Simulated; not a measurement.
# Cs_Li (+1) in a 54-atom cell of LiF (Fm-3m)

One charge state (+1) of a substitutional impurity in LiF (Fm-3m), run in a cell of 54 host atoms with 1 Li taken out and 1 Cs put in.

Main program and level: unnamed code; plane-wave PAW DFT, PBEsol; relaxation and single points of a defect supercell at fixed charge in a uniform background.

## 1. The starting structure

The cell holds 54 atoms: 26 Li, 27 F and 1 Cs. Cell: a = 8.499 Å, b = 8.499 Å, c = 8.499 Å, α = 60.0°, β = 60.0°, γ = 60.0°. It derives from LiF (space group Fm-3m). Nearest the centre at fractional (0.667, 0.667, 0.333): Cs51 at 0.00 Å, F28 at 2.00 Å, F34 at 2.00 Å, F32 at 2.00 Å, F44 at 2.00 Å, F46 at 2.00 Å, F50 at 2.00 Å, Li13 at 2.83 Å. The cell carries charge +1.

Screening for the image-charge correction: ε∞ = 2.09, ε0 = 9.46, from a response run on this crystal (DFPT, PBEsol) at that run's own cell.

The cell's shortest repeat is 8.5 Å.

The run is spin-polarised, with the moment locked to 1 μB.

## 2. Relaxation, PBEsol

Each atom starts 0.05 Å or so off its site in a random direction: a symmetric start keeps its symmetry, and would miss off-centre moves and Jahn–Teller distortions. Forces are taken at one point at (¼, ¼, ¼). The cell holds 1 electron fewer than the neutral one, with a uniform background that keeps it neutral on the whole. The electron count is odd, so at least one spin is unpaired; this run locks the moment at 1 μB.

Input file qp1_M1.relax/input.yaml:

```yaml
crystal:
  lattice:
    - [0.0, 6.00988155, 6.00988155]
    - [6.00988155, 0.0, 6.00988155]
    - [6.00988155, 6.00988155, 0.0]
  atoms:
    - { symbol: Li, position: [0.0, 0.0, 0.0] }
    - { symbol: F, position: [0.16666667, 0.16666667, 0.16666667] }
    - { symbol: Li, position: [0.0, 0.0, 0.33333333] }
    - { symbol: F, position: [0.16666667, 0.16666667, 0.5] }
    - { symbol: Li, position: [0.0, 0.0, 0.66666667] }
    - { symbol: F, position: [0.16666667, 0.16666667, 0.83333333] }
    - { symbol: Li, position: [0.0, 0.33333333, 0.0] }
    - { symbol: F, position: [0.16666667, 0.5, 0.16666667] }
    - { symbol: Li, position: [0.0, 0.33333333, 0.33333333] }
    - { symbol: F, position: [0.16666667, 0.5, 0.5] }
    - { symbol: Li, position: [0.0, 0.33333333, 0.66666667] }
    - { symbol: F, position: [0.16666667, 0.5, 0.83333333] }
    - { symbol: Li, position: [0.0, 0.66666667, 0.0] }
    - { symbol: F, position: [0.16666667, 0.83333333, 0.16666667] }
    - { symbol: Li, position: [0.0, 0.66666667, 0.33333333] }
    - { symbol: F, position: [0.16666667, 0.83333333, 0.5] }
    - { symbol: Li, position: [0.0, 0.66666667, 0.66666667] }
    - { symbol: F, position: [0.16666667, 0.83333333, 0.83333333] }
    - { symbol: Li, position: [0.33333333, 0.0, 0.0] }
    - { symbol: F, position: [0.5, 0.16666667, 0.16666667] }
    - { symbol: Li, position: [0.33333333, 0.0, 0.33333333] }
    - { symbol: F, position: [0.5, 0.16666667, 0.5] }
    - { symbol: Li, position: [0.33333333, 0.0, 0.66666667] }
    - { symbol: F, position: [0.5, 0.16666667, 0.83333333] }
    - { symbol: Li, position: [0.33333333, 0.33333333, 0.0] }
    - { symbol: F, position: [0.5, 0.5, 0.16666667] }
    - { symbol: Li, position: [0.33333333, 0.33333333, 0.33333333] }
    - { symbol: F, position: [0.5, 0.5, 0.5] }
    - { symbol: Li, position: [0.33333333, 0.33333333, 0.66666667] }
    - { symbol: F, position: [0.5, 0.5, 0.83333333] }
    - { symbol: Li, position: [0.33333333, 0.66666667, 0.0] }
    - { symbol: F, position: [0.5, 0.83333333, 0.16666667] }
    - { symbol: Li, position: [0.33333333, 0.66666667, 0.33333333] }
    - { symbol: F, position: [0.5, 0.83333333, 0.5] }
    - { symbol: Li, position: [0.33333333, 0.66666667, 0.66666667] }
    - { symbol: F, position: [0.5, 0.83333333, 0.83333333] }
    - { symbol: Li, position: [0.66666667, 0.0, 0.0] }
    - { symbol: F, position: [0.83333333, 0.16666667, 0.16666667] }
    - { symbol: Li, position: [0.66666667, 0.0, 0.33333333] }
    - { symbol: F, position: [0.83333333, 0.16666667, 0.5] }
    - { symbol: Li, position: [0.66666667, 0.0, 0.66666667] }
    - { symbol: F, position: [0.83333333, 0.16666667, 0.83333333] }
    - { symbol: Li, position: [0.66666667, 0.33333333, 0.0] }
    - { symbol: F, position: [0.83333333, 0.5, 0.16666667] }
    - { symbol: Li, position: [0.66666667, 0.33333333, 0.33333333] }
    - { symbol: F, position: [0.83333333, 0.5, 0.5] }
    - { symbol: Li, position: [0.66666667, 0.33333333, 0.66666667] }
    - { symbol: F, position: [0.83333333, 0.5, 0.83333333] }
    - { symbol: Li, position: [0.66666667, 0.66666667, 0.0] }
    - { symbol: F, position: [0.83333333, 0.83333333, 0.16666667] }
    - { symbol: Cs, position: [0.66666667, 0.66666667, 0.33333333] }
    - { symbol: F, position: [0.83333333, 0.83333333, 0.5] }
    - { symbol: Li, position: [0.66666667, 0.66666667, 0.66666667] }
    - { symbol: F, position: [0.83333333, 0.83333333, 0.83333333] }
  host:
    repeats: [3, 3, 3]
    atoms:
      - { symbol: Li, position: [0.0, 0.0, 0.0] }
      - { symbol: F, position: [0.5, 0.5, 0.5] }
total_charge: 1
basis:
  ecutwfc: 420
  xc_grid: 2
hamiltonian:
  xc: pbesol
  pseudopotentials: { kind: paw, paw: { folder: soft_1 }, xc_functional: pbe }
kpoints:
  mp_grid: { grid: [1, 1, 1], shift: [0.25, 0.25, 0.25] }
magnetization:
  spin_polarized: true
  initial_magnetization: 1
  spin_locking: { lock_magnetization: hard }
scf:
  occupations: { method: fixed }
  max_iter: 80
output:
  forces: true
  charged_corrections:
    epsilon: 2.09
    static_epsilon: 9.46
    defect_position: [0.666667, 0.666667, 0.333333]
relax:
  f_tol: 0.02
  max_steps: 80
  random_displacement: { amplitude: 0.05, seed: 9969 }
checkpoint:
  write: "../qp1_M1.relax.run"
  compress: false
  write_wavefunctions: true
  write_every: 100000
```

On the command line:

```
$ dft run input.yaml --threads 4 --pin off --max-ram 7536MiB --backend cpu --events-out ev --progress --plain --runs-dir out
```

Numbers of over 12 decimals in the logs are rounded to 6 here.

The log of the run:

```text
[... repeated set-up lines and file paths are left out, and long positions are rounded to six places ...]
Engine: dft, aarch64-unknown-linux-gnu
Pseudopotentials: kind: paw
Pseudopotential: Li, paw, valence charge 3, recommended cutoff 420 eV (normal), soft_1/Li.paw
Pseudopotential: F, paw, valence charge 7, recommended cutoff 420 eV (normal), soft_1/F.paw
Pseudopotential: Cs, paw, valence charge 9, recommended cutoff 420 eV (normal), soft_1/Cs.paw
Functional definition: PBEsol
  exchange = pbesol_x
  correlation = pbesol_c
Crystal: 54 atoms, lattice volume = 434.138 Å³
Basis set: ecut = 420 eV, 8441 PW (Γ), exchange–correlation on 120×120×120 points (8 copies of the dense FFT grid, shifted against one another)
Bands: 192, of which v1, the nominal top of the filled ones, is band 138 counted from 1 (137 counted from 0)
Symmetry: 1 space group operations
k-points: 1
Non-local potential: Li, projectors of the file, l = 0: 3, l = 1: 2, l = 2: 1
Non-local potential: F, projectors of the file, l = 0: 2, l = 1: 2, l = 2: 1
Non-local potential: Cs, projectors of the file, l = 0: 3, l = 1: 2, l = 2: 2, l = 3: 2
PAW form: soft (Blöchl's): semilocal exchange-correlation on the pseudo side does not see the compensation charge
PAW frozen core: F, regenerated for the run's functional, and the local potential with it (the file was generated under x = pbe(κ = 0.804, μ = 0.219515), c = pbe(β = 0.066725))
PAW frozen core: Cs, regenerated for the run's functional, and the local potential with it (the file was generated under x = pbe(κ = 0.804, μ = 0.219515), c = pbe(β = 0.066725))
PAW one-centre angular grid: Li, 110 points (default); XC on 64 Gauss nodes
PAW one-centre angular grid: F, 110 points (default); XC on 64 Gauss nodes
PAW one-centre angular grid: Cs, 194 points (default); XC on 64 Gauss nodes
Initial density: superposition of atomic densities (chi_scale 0.1, normalization cell, long waves kept (reshape's long-wave potential 0.10 eV rms))
Starting moments: Σ|m| = 1 μB on 54 of 54 sites
Initial wavefunctions: pseudopotential atomic-orbital guess
Functional: x = pbesol(κ = 0.804, μ = 0.123457), c = pbesol(β = 0.046)
SCF iter   1: F=—  HF=-32546.534059 eV  |F-HF|=—  |Δ(HF+E_count)|=         —  Δρ=3.56e-2 (↑3.40e-2 ↓3.56e-2)  dr2=1.58e1  dr2_m=2.48e-1  M=1.000 μB ∫|m|=1.030 μB  β_m=0.30  ethr=3.10e-3  ⟨swp⟩=5.0  Hψ=1276  notcnv=0  defer=100
preconditioner: auto → Resta (q_TF=auto, 2.528 Å⁻¹)  ε∞=2.9  [insulator: Δε(μ)=0.025 eV  Ē_g=19.471 eV  n_scr=112 (ndim 8)  ℏωp=26.6 eV  f_vac=0.000  ε∞_Penn≈2.9]
spin=Collinear: Resta preconditioning applied to the charge; magnetization (m = ρ↑ − ρ↓) channel mixes plain (no charge-response kernel on spin).
SCF iter   2: F=—  HF=-32545.799344 eV  |F-HF|=—  |Δ(HF+E_count)|=   7.35e-1  Δρ=2.81e-2 (↑2.29e-2 ↓2.81e-2)  dr2=7.31e0  dr2_m=3.31e-1  M=1.000 μB ∫|m|=1.058 μB  β_m=0.50  ethr=3.10e-3  ⟨swp⟩=2.5  Hψ=490  notcnv=0  defer=101
SCF iter   3: F=—  HF=-32546.972352 eV  |F-HF|=—  |Δ(HF+E_count)|=    1.17e0  Δρ=2.70e-2 (↑1.28e-2 ↓2.70e-2)  dr2=4.07e0  dr2_m=4.01e-1  M=1.000 μB ∫|m|=1.053 μB  β_m=0.47  ethr=2.66e-3  ⟨swp⟩=2.5  Hψ=608  notcnv=0  defer=104
SCF iter   4: F=—  HF=-32546.632452 eV  |F-HF|=—  |Δ(HF+E_count)|=   3.40e-1  Δρ=1.94e-2 (↑4.30e-3 ↓1.94e-2)  dr2=1.41e0  dr2_m=3.22e-1  M=1.000 μB ∫|m|=1.058 μB  β_m=0.50  ethr=1.48e-3  ⟨swp⟩=2.0  Hψ=578  notcnv=0  defer=99
SCF iter   5: F=—  HF=-32546.626770 eV  |F-HF|=—  |Δ(HF+E_count)|=   5.68e-3  Δρ=1.75e-2 (↑3.41e-3 ↓1.75e-2)  dr2=1.11e0  dr2_m=2.70e-1  M=1.000 μB ∫|m|=1.056 μB  β_m=0.44  ethr=5.13e-4  ⟨swp⟩=2.0  Hψ=592  notcnv=0  defer=105
SCF iter   6: F=—  HF=-32546.540736 eV  |F-HF|=—  |Δ(HF+E_count)|=   8.60e-2  Δρ=1.24e-2 (↑1.74e-3 ↓1.24e-2)  dr2=5.44e-1  dr2_m=1.30e-1  M=1.000 μB ∫|m|=1.052 μB  β_m=0.43  ethr=4.03e-4  ⟨swp⟩=2.0  Hψ=374  notcnv=0  defer=105
SCF iter   7: F=—  HF=-32546.540318 eV  |F-HF|=—  |Δ(HF+E_count)|=   4.17e-4  Δρ=1.22e-2 (↑8.76e-4 ↓1.22e-2)  dr2=4.48e-1  dr2_m=1.53e-1  M=1.000 μB ∫|m|=1.055 μB  β_m=0.40  ethr=1.98e-4  ⟨swp⟩=2.0  Hψ=404  notcnv=0  defer=104
SCF iter   8: F=—  HF=-32546.537157 eV  |F-HF|=—  |Δ(HF+E_count)|=   3.16e-3  Δρ=1.11e-2 (↑5.20e-4 ↓1.11e-2)  dr2=3.78e-1  dr2_m=1.25e-1  M=1.000 μB ∫|m|=1.055 μB  β_m=0.70  ethr=1.63e-4  ⟨swp⟩=1.0  Hψ=288  notcnv=0  defer=96
SCF iter   9: F=—  HF=-32546.523563 eV  |F-HF|=—  |Δ(HF+E_count)|=   1.36e-2  Δρ=6.99e-3 (↑2.86e-4 ↓6.99e-3)  dr2=1.49e-1  dr2_m=4.78e-2  M=1.000 μB ∫|m|=1.044 μB  β_m=0.52  ethr=1.37e-4  ⟨swp⟩=2.0  Hψ=373  notcnv=0  defer=99
SCF iter  10: F=—  HF=-32546.524744 eV  |F-HF|=—  |Δ(HF+E_count)|=   1.18e-3  Δρ=9.37e-3 (↑2.58e-4 ↓9.37e-3)  dr2=2.64e-1  dr2_m=8.67e-2  M=1.000 μB ∫|m|=1.044 μB  β_m=0.43  ethr=5.42e-5  ⟨swp⟩=1.0  Hψ=288  notcnv=0  defer=99
SCF iter  11: F=—  HF=-32546.522590 eV  |F-HF|=—  |Δ(HF+E_count)|=   2.15e-3  Δρ=4.80e-3 (↑1.55e-4 ↓4.80e-3)  dr2=6.75e-2  dr2_m=2.32e-2  M=1.000 μB ∫|m|=1.045 μB  β_m=0.37  ethr=5.42e-5  ⟨swp⟩=1.0  Hψ=288  notcnv=0  defer=98
SCF iter  12: F=—  HF=-32546.521862 eV  |F-HF|=—  |Δ(HF+E_count)|=   7.28e-4  Δρ=1.60e-3 (↑8.73e-5 ↓1.60e-3)  dr2=7.52e-3  dr2_m=2.63e-3  M=1.000 μB ∫|m|=1.038 μB  β_m=0.52  ethr=2.45e-5  ⟨swp⟩=1.0  Hψ=288  notcnv=0  defer=97
SCF iter  13: F=—  HF=-32546.522436 eV  |F-HF|=—  |Δ(HF+E_count)|=   5.74e-4  Δρ=9.42e-4 (↑4.48e-5 ↓9.42e-4)  dr2=2.61e-3  dr2_m=8.95e-4  M=1.000 μB ∫|m|=1.037 μB  β_m=0.45  ethr=2.73e-6  ⟨swp⟩=1.0  Hψ=333  notcnv=0  defer=98
SCF iter  14: F=—  HF=-32546.522633 eV  |F-HF|=—  |Δ(HF+E_count)|=   1.97e-4  Δρ=3.42e-3 (↑1.47e-5 ↓3.42e-3)  dr2=3.54e-2  dr2_m=1.16e-2  M=1.000 μB ∫|m|=1.039 μB  β_m=0.33  ethr=9.49e-7  ⟨swp⟩=1.5  Hψ=372  notcnv=0  defer=99  recentre
SCF iter  15: F=—  HF=-32546.522423 eV  |F-HF|=—  |Δ(HF+E_count)|=   2.10e-4  Δρ=5.08e-4 (↑1.71e-5 ↓5.08e-4)  dr2=7.71e-4  dr2_m=2.59e-4  M=1.000 μB ∫|m|=1.037 μB  β_m=0.66  ethr=9.49e-7  ⟨swp⟩=1.0  Hψ=288  notcnv=0  defer=99
SCF iter  16: F=—  HF=-32546.522427 eV  |F-HF|=—  |Δ(HF+E_count)|=   3.77e-6  Δρ=6.77e-4 (↑8.71e-6 ↓6.77e-4)  dr2=1.39e-3  dr2_m=4.56e-4  M=1.000 μB ∫|m|=1.037 μB  β_m=0.76  ethr=2.80e-7  ⟨swp⟩=1.0  Hψ=288  notcnv=0  defer=99
SCF iter  17: F=—  HF=-32546.522420 eV  |F-HF|=—  |Δ(HF+E_count)|=   7.14e-6  Δρ=1.15e-4 (↑3.17e-6 ↓1.15e-4)  dr2=3.84e-5  dr2_m=1.31e-5  M=1.000 μB ∫|m|=1.037 μB  β_m=0.73  ethr=2.80e-7  ⟨swp⟩=1.0  Hψ=288  notcnv=0  defer=99
SCF iter  18: F=—  HF=-32546.522419 eV  |F-HF|=—  |Δ(HF+E_count)|=   1.90e-7  Δρ=7.35e-5 (↑1.45e-6 ↓7.35e-5)  dr2=1.64e-5  dr2_m=5.36e-6  M=1.000 μB ∫|m|=1.037 μB  β_m=0.57  ethr=1.40e-8  ⟨swp⟩=1.0  Hψ=288  notcnv=0  defer=99
[...]
relax step   8: F+E_penalty+E_count = -32556.53430200 eV  Δ(F+E_penalty+E_count) = -4.003e-2 eV  max|allowed force component| = 3.303e-1 eV/Å  Δτ_max = 0.2000 Å  (8 SCF iters, dr2 threshold 1.89e-5 eV, accepted)
relax step   9: F+E_penalty+E_count = -32556.50175184 eV  Δ(F+E_penalty+E_count) = +3.255e-2 eV  max|allowed force component| = 8.284e-1 eV/Å  Δτ_max = 0.1709 Å  (7 SCF iters, dr2 threshold 1.00e-4 eV, rejected (line search))
relax step  10: F+E_penalty+E_count = -32556.57864190 eV  Δ(F+E_penalty+E_count) = -4.434e-2 eV  max|allowed force component| = 8.459e-2 eV/Å  Δτ_max = 0.0831 Å  (9 SCF iters, accepted)
relax step  11: F+E_penalty+E_count = -32556.58352869 eV  Δ(F+E_penalty+E_count) = -4.887e-3 eV  max|allowed force component| = 2.517e-2 eV/Å  Δτ_max = 0.0508 Å  (8 SCF iters, dr2 threshold 4.69e-7 eV, accepted)
SCF iter   1: F=—  HF=-32556.580978 eV  |F-HF|=—  |Δ(HF+E_count)|=         —  Δρ=1.24e-3 (↑8.92e-4 ↓1.24e-3)  dr2=1.97e-3  dr2_m=2.98e-3  M=1.000 μB ∫|m|=1.101 μB  β_m=0.30  ethr=9.24e-6  ⟨swp⟩=5.5  Hψ=747  notcnv=0  defer=105
SCF iter   2: F=—  HF=-32556.582217 eV  |F-HF|=—  |Δ(HF+E_count)|=   1.24e-3  Δρ=8.83e-4 (↑6.43e-4 ↓8.83e-4)  dr2=1.01e-3  dr2_m=1.54e-3  M=1.000 μB ∫|m|=1.101 μB  β_m=0.65  ethr=7.15e-7  ⟨swp⟩=1.5  Hψ=401  notcnv=0  defer=104
SCF iter   3: F=—  HF=-32556.583608 eV  |F-HF|=—  |Δ(HF+E_count)|=   1.39e-3  Δρ=2.30e-4 (↑1.01e-4 ↓2.30e-4)  dr2=3.13e-4  dr2_m=2.68e-5  M=1.000 μB ∫|m|=1.101 μB  β_m=0.51  ethr=3.68e-7  ⟨swp⟩=2.0  Hψ=560  notcnv=0  defer=101
SCF iter   4: F=—  HF=-32556.583549 eV  |F-HF|=—  |Δ(HF+E_count)|=   5.90e-5  Δρ=3.48e-5 (↑2.51e-5 ↓3.48e-5)  dr2=9.21e-6  dr2_m=5.58e-7  M=1.000 μB ∫|m|=1.101 μB  β_m=0.59  ethr=1.14e-7  ⟨swp⟩=2.0  Hψ=508  notcnv=0  defer=100
SCF iter   5: F=—  HF=-32556.584135 eV  |F-HF|=—  |Δ(HF+E_count)|=   5.87e-4  Δρ=1.40e-5 (↑1.20e-5 ↓1.40e-5)  dr2=1.81e-6  dr2_m=7.06e-8  M=1.000 μB ∫|m|=1.101 μB  β_m=0.69  ethr=3.35e-9  ⟨swp⟩=2.0  Hψ=506  notcnv=0  defer=100
SCF iter   6: F=—  HF=-32556.584136 eV  |F-HF|=—  |Δ(HF+E_count)|=   9.45e-7  Δρ=4.60e-6 (↑2.93e-6 ↓4.60e-6)  dr2=1.57e-7  dr2_m=1.03e-8  M=1.000 μB ∫|m|=1.101 μB  β_m=0.70  ethr=6.58e-10  ⟨swp⟩=2.0  Hψ=557  notcnv=0  defer=100
iter 7 did not close the SCF: its close was put off for a magnetic moment that had not settled (scf_convergence_deferred on its scf_iter line)
SCF iter   7: F=-32556.584136 eV  HF=-32556.584136 eV  |F-HF|=6.04e-8  |Δ(HF+E_count)|=   4.21e-8  Δρ=3.72e-6 (↑1.78e-6 ↓3.72e-6)  dr2=8.33e-8  dr2_m=6.58e-9  M=1.000 μB ∫|m|=1.101 μB  β_m=0.60  ethr=3.64e-11  ⟨swp⟩=3.5  Hψ=891  notcnv=0
SCF iter   8: F=-32556.584136 eV  HF=-32556.584136 eV  |F-HF|=1.99e-9  |Δ(HF+E_count)|=   8.91e-9  Δρ=7.16e-7 (↑6.27e-7 ↓7.16e-7)  dr2=3.85e-9  dr2_m=3.67e-10  M=1.000 μB ∫|m|=1.101 μB  ethr=3.03e-11  ⟨swp⟩=1.5  Hψ=896  notcnv=0
SCF 12 converged in 8 iterations: F = -32556.584136 eV  dr2 = 3.85e-9
relax step  12: F+E_penalty+E_count = -32556.58413624 eV  Δ(F+E_penalty+E_count) = -6.075e-4 eV  max|allowed force component| = 1.269e-2 eV/Å  Δτ_max = 0.0259 Å  (8 SCF iters, accepted)
NSCF: frozen V_eff on 1 k-points
the band table was solved once a step of the walk had ended and its energy, with any forces and stress, was formed, with the checks that follow a solve (1831 applications of the Hamiltonian). They found nothing against the state; [...]
SCF converged after 8 iterations
Stability checked in part: among states of this total moment the steps that led to this state did not find it unstable. No probe was made; neither looks for a lower state of another moment (fixed_total_moment; see scf.lower_state_search)
Magnetization: 1.0000 μB (138.0000 up, 137.0000 down)
Absolute magnetization: 1.1002 μB (∫|ρ↑−ρ↓|, with the PAW one-centre terms)
Spin contamination: 0.0015 ħ² per cell (⟨S²⟩ above its minimum at these occupations)
Per-site moments (μB) at R_I (Å): [(-1.0233447524898531e-5, 0.726733), (0.252229, 0.825695), (-0.000419974, 0.827927), [... 51 left out ...]
Free energy (F): -32556.584136 eV
Harris-Foulkes:  -32556.584136 eV  (|F-HF|=1.99e-9)
Internal energy: -32556.584136 eV  (E = F + TS)
E sigma→0 (E₀):  -32556.584136 eV
Fermi energy:    3.014840 (↑ 3.014840, ↓ 2.626959) eV
--- Per-component energies (eV) ---
  E_band       = -2895.279273
  E_kinetic    = 5965.746622
  E_local      = -17362.234104  (includes V_loc(G=0)·N_el)
  E_nonlocal   = 1886.932129
  E_hartree    = 6070.298444
  E_xc         = -2487.016975
  E_vxc        = -3120.688291  (∫ρ·V_xc dr)
  E_paw        = -10919.884267  (= ΣΔE_a)
  E_vpaw       = -2405.659141  (= ΣTr[D̂ρ^β])
  E_aug_tail   = 0.026042  (compensation charges beyond the density's cutoff)
  E_ewald      = -15711.742142
  E_core_change = 1.290116  (= ΣΔE_core)
  E_smearing   = -0.000000  (= −TS)
  E_closure    = 0.000000  (closes the sum)
  E_deformation_potential = 16.841954  (in the stress; not in F)
  Σ components = -32556.584136   (vs F -32556.584136, Δ=0.00e0)
--- Forces (eV/Å), atoms counted from 1 ---
  atom   1  Li     0.00003795    -0.00051233    -0.00005305
  atom   2  F      0.00085151     0.00017038    -0.00134628
  [... 25 atoms left out ...]
  atom  28  F      0.00070302    -0.00000307    -0.00813689
  [... 3 atoms left out ...]
  atom  32  F      0.00150521    -0.01268606     0.00188632
  [... 1 atom left out ...]
  atom  34  F      0.00994417     0.00119143    -0.00086412
  atom  35  Li     0.00109868     0.00180688    -0.00045882
  [... 8 atoms left out ...]
  atom  44  F      0.00109045     0.00362142    -0.00407708
  [... 1 atom left out ...]
  atom  46  F     -0.00160684     0.00434006     0.00171568
  atom  47  Li     0.00152727     0.00246675    -0.00149162
  [... 2 atoms left out ...]
  atom  50  F      0.00203504    -0.00020910     0.00256965
  atom  51  Cs    -0.00063260     0.00786703    -0.00072637
  [... 1 atom left out ...]
  atom  53  Li    -0.00011745     0.00073579    -0.00126112
  [... 1 atom left out ...]
  max |Σ_I F_I| component: 1.68e-5 eV/Å
--- Charged-cell corrections in eV (Makov–Payne, q = +1.000 e, ε = 9.460) ---
  F (periodic)     = -32556.584136  (uncorrected; the corrections below are reported, never added to it)
  E_corr1          = +0.290309  (monopole, q²α_M/2εL)
  F Makov-Payne    = -32556.293827  (F + E_corr1; no measured alignment; for a localised charge, not one spread in a band: unchecked)
  no potential alignment in this run, which stands beside a crystal: run the host's input off dft write-host-input, and read the two finished runs by dft place-levels (neither reads a slab, a wire or a sheet, whose cell leaves a vacuum)
--- Band table (eV) ---
  k-point 0 ↑: bands = ["-38.7855", "-38.5366", "-38.5320", "-38.5295", [... 184 left out ...] "19.0701", "19.1620", "19.2218", "19.3806"]
  k-point 0 ↓: bands = ["-38.7857", "-38.5370", "-38.5324", "-38.5298", [... 184 left out ...] "19.0764", "19.1862", "19.2385", "19.4095"]
--- Relaxed structure (12 steps of the walk, 11 accepted, 0 SCFs on fresh bases) ---
  F+E_penalty+E_count = -32556.58413624 eV   max|allowed force component| = 1.269e-2 eV/Å
  atoms:
    - { symbol: Li, position: [0.007826, 0.008008, -0.008917] }
    - { symbol: F, position: [0.166784, 0.166809, 0.163118] }
    [... 25 atoms left out ...]
    - { symbol: F, position: [0.471623, 0.471948, 0.540666] }
    [... 3 atoms left out ...]
    - { symbol: F, position: [0.414672, 0.917835, 0.168993] }
    [... 1 atom left out ...]
    - { symbol: F, position: [0.488708, 0.844139, 0.509933] }
    - { symbol: Li, position: [0.330299, 0.661059, 0.672629] }
    [... 8 atoms left out ...]
    - { symbol: F, position: [0.919900, 0.416554, 0.166962] }
    [... 1 atom left out ...]
    - { symbol: F, position: [0.843824, 0.489199, 0.510123] }
    - { symbol: Li, position: [0.660492, 0.330864, 0.672795] }
    [... 2 atoms left out ...]
    - { symbol: F, position: [0.861201, 0.862279, 0.152491] }
    - { symbol: Cs, position: [0.666992, 0.666934, 0.260525] }
    [... 1 atom left out ...]
    - { symbol: Li, position: [0.666229, 0.666817, 0.653990] }
    [... 1 atom left out ...]
```

Wall time 99 s (4 threads of Arm Neoverse V2, shared host); peak memory 1.2 GiB; 6.3 min of CPU time.

Relaxation path:

| step | energy less that of the first step (eV) | largest force component (eV/Å) |
| --- | --- | --- |
| 1 | 0.0000 | 10.3131 |
| 2 | -6.8625 | 3.9888 |
| 3 | -9.3137 | 1.3602 |
| 4 | -9.5603 | 0.4555 |
| 5 | -9.7730 | 0.4170 |
| 6 | -9.8701 | 0.2388 |
| 7 | -9.9719 | 0.2403 |
| 8 | -10.0119 | 0.3303 |
| 9 | -9.9793 | 0.8284 |
| 10 | -10.0562 | 0.0846 |
| 11 | -10.0611 | 0.0252 |
| 12 | -10.0617 | 0.0127 |

Relaxation step 9 was tried and not accepted.

The atoms that moved most (Å, from the sites as typed, ahead of the random displacement, the mean shift of all atoms taken out):

| atom | dx | dy | dz | length |
| --- | --- | --- | --- | --- |
| F44 | -0.496 | 0.529 | 0.020 | 0.725 |
| F32 | 0.526 | -0.492 | -0.004 | 0.720 |
| Cs51 | -0.432 | -0.428 | 0.004 | 0.608 |
| Li49 | -0.297 | -0.298 | -0.003 | 0.420 |
| F50 | 0.093 | 0.089 | 0.342 | 0.366 |
| F28 | 0.080 | 0.081 | -0.338 | 0.357 |
| Li9 | 0.071 | 0.235 | -0.001 | 0.246 |
| Li13 | -0.122 | 0.111 | 0.181 | 0.244 |

The largest force component ends at 0.0127 eV/Å, within the tolerance of 0.02 eV/Å. The energy fell by 10.06 eV, counted from the randomly displaced start.

Neighbours of Cs51 at the end:

| atom | distance (Å) |
| --- | --- |
| F32 | 2.278 |
| F44 | 2.278 |
| F50 | 2.455 |
| F28 | 2.455 |
| F46 | 2.599 |
| F34 | 2.599 |
| Li49 | 2.645 |
| Li13 | 2.812 |
| Li37 | 2.813 |
| Li45 | 2.816 |
| Li33 | 2.820 |

[end of part 1 of 2]

[Logs are printed without paths, hosts, clocks, repeated set-up lines and the standing remarks that a program may print on its own settings, such as how far it seeks lower states.]

[Hosts, paths, dates, database ids (printed as entryN), source tags and the programs' standing remarks are cut or masked in the printed files.]

[A defect's name tells the site on which it was built; relaxed atoms can leave that site.]

[For some hosts the program warned that the k-mesh of the response run may be too coarse for force constants and the static dielectric constant; such warnings are not shown here.]
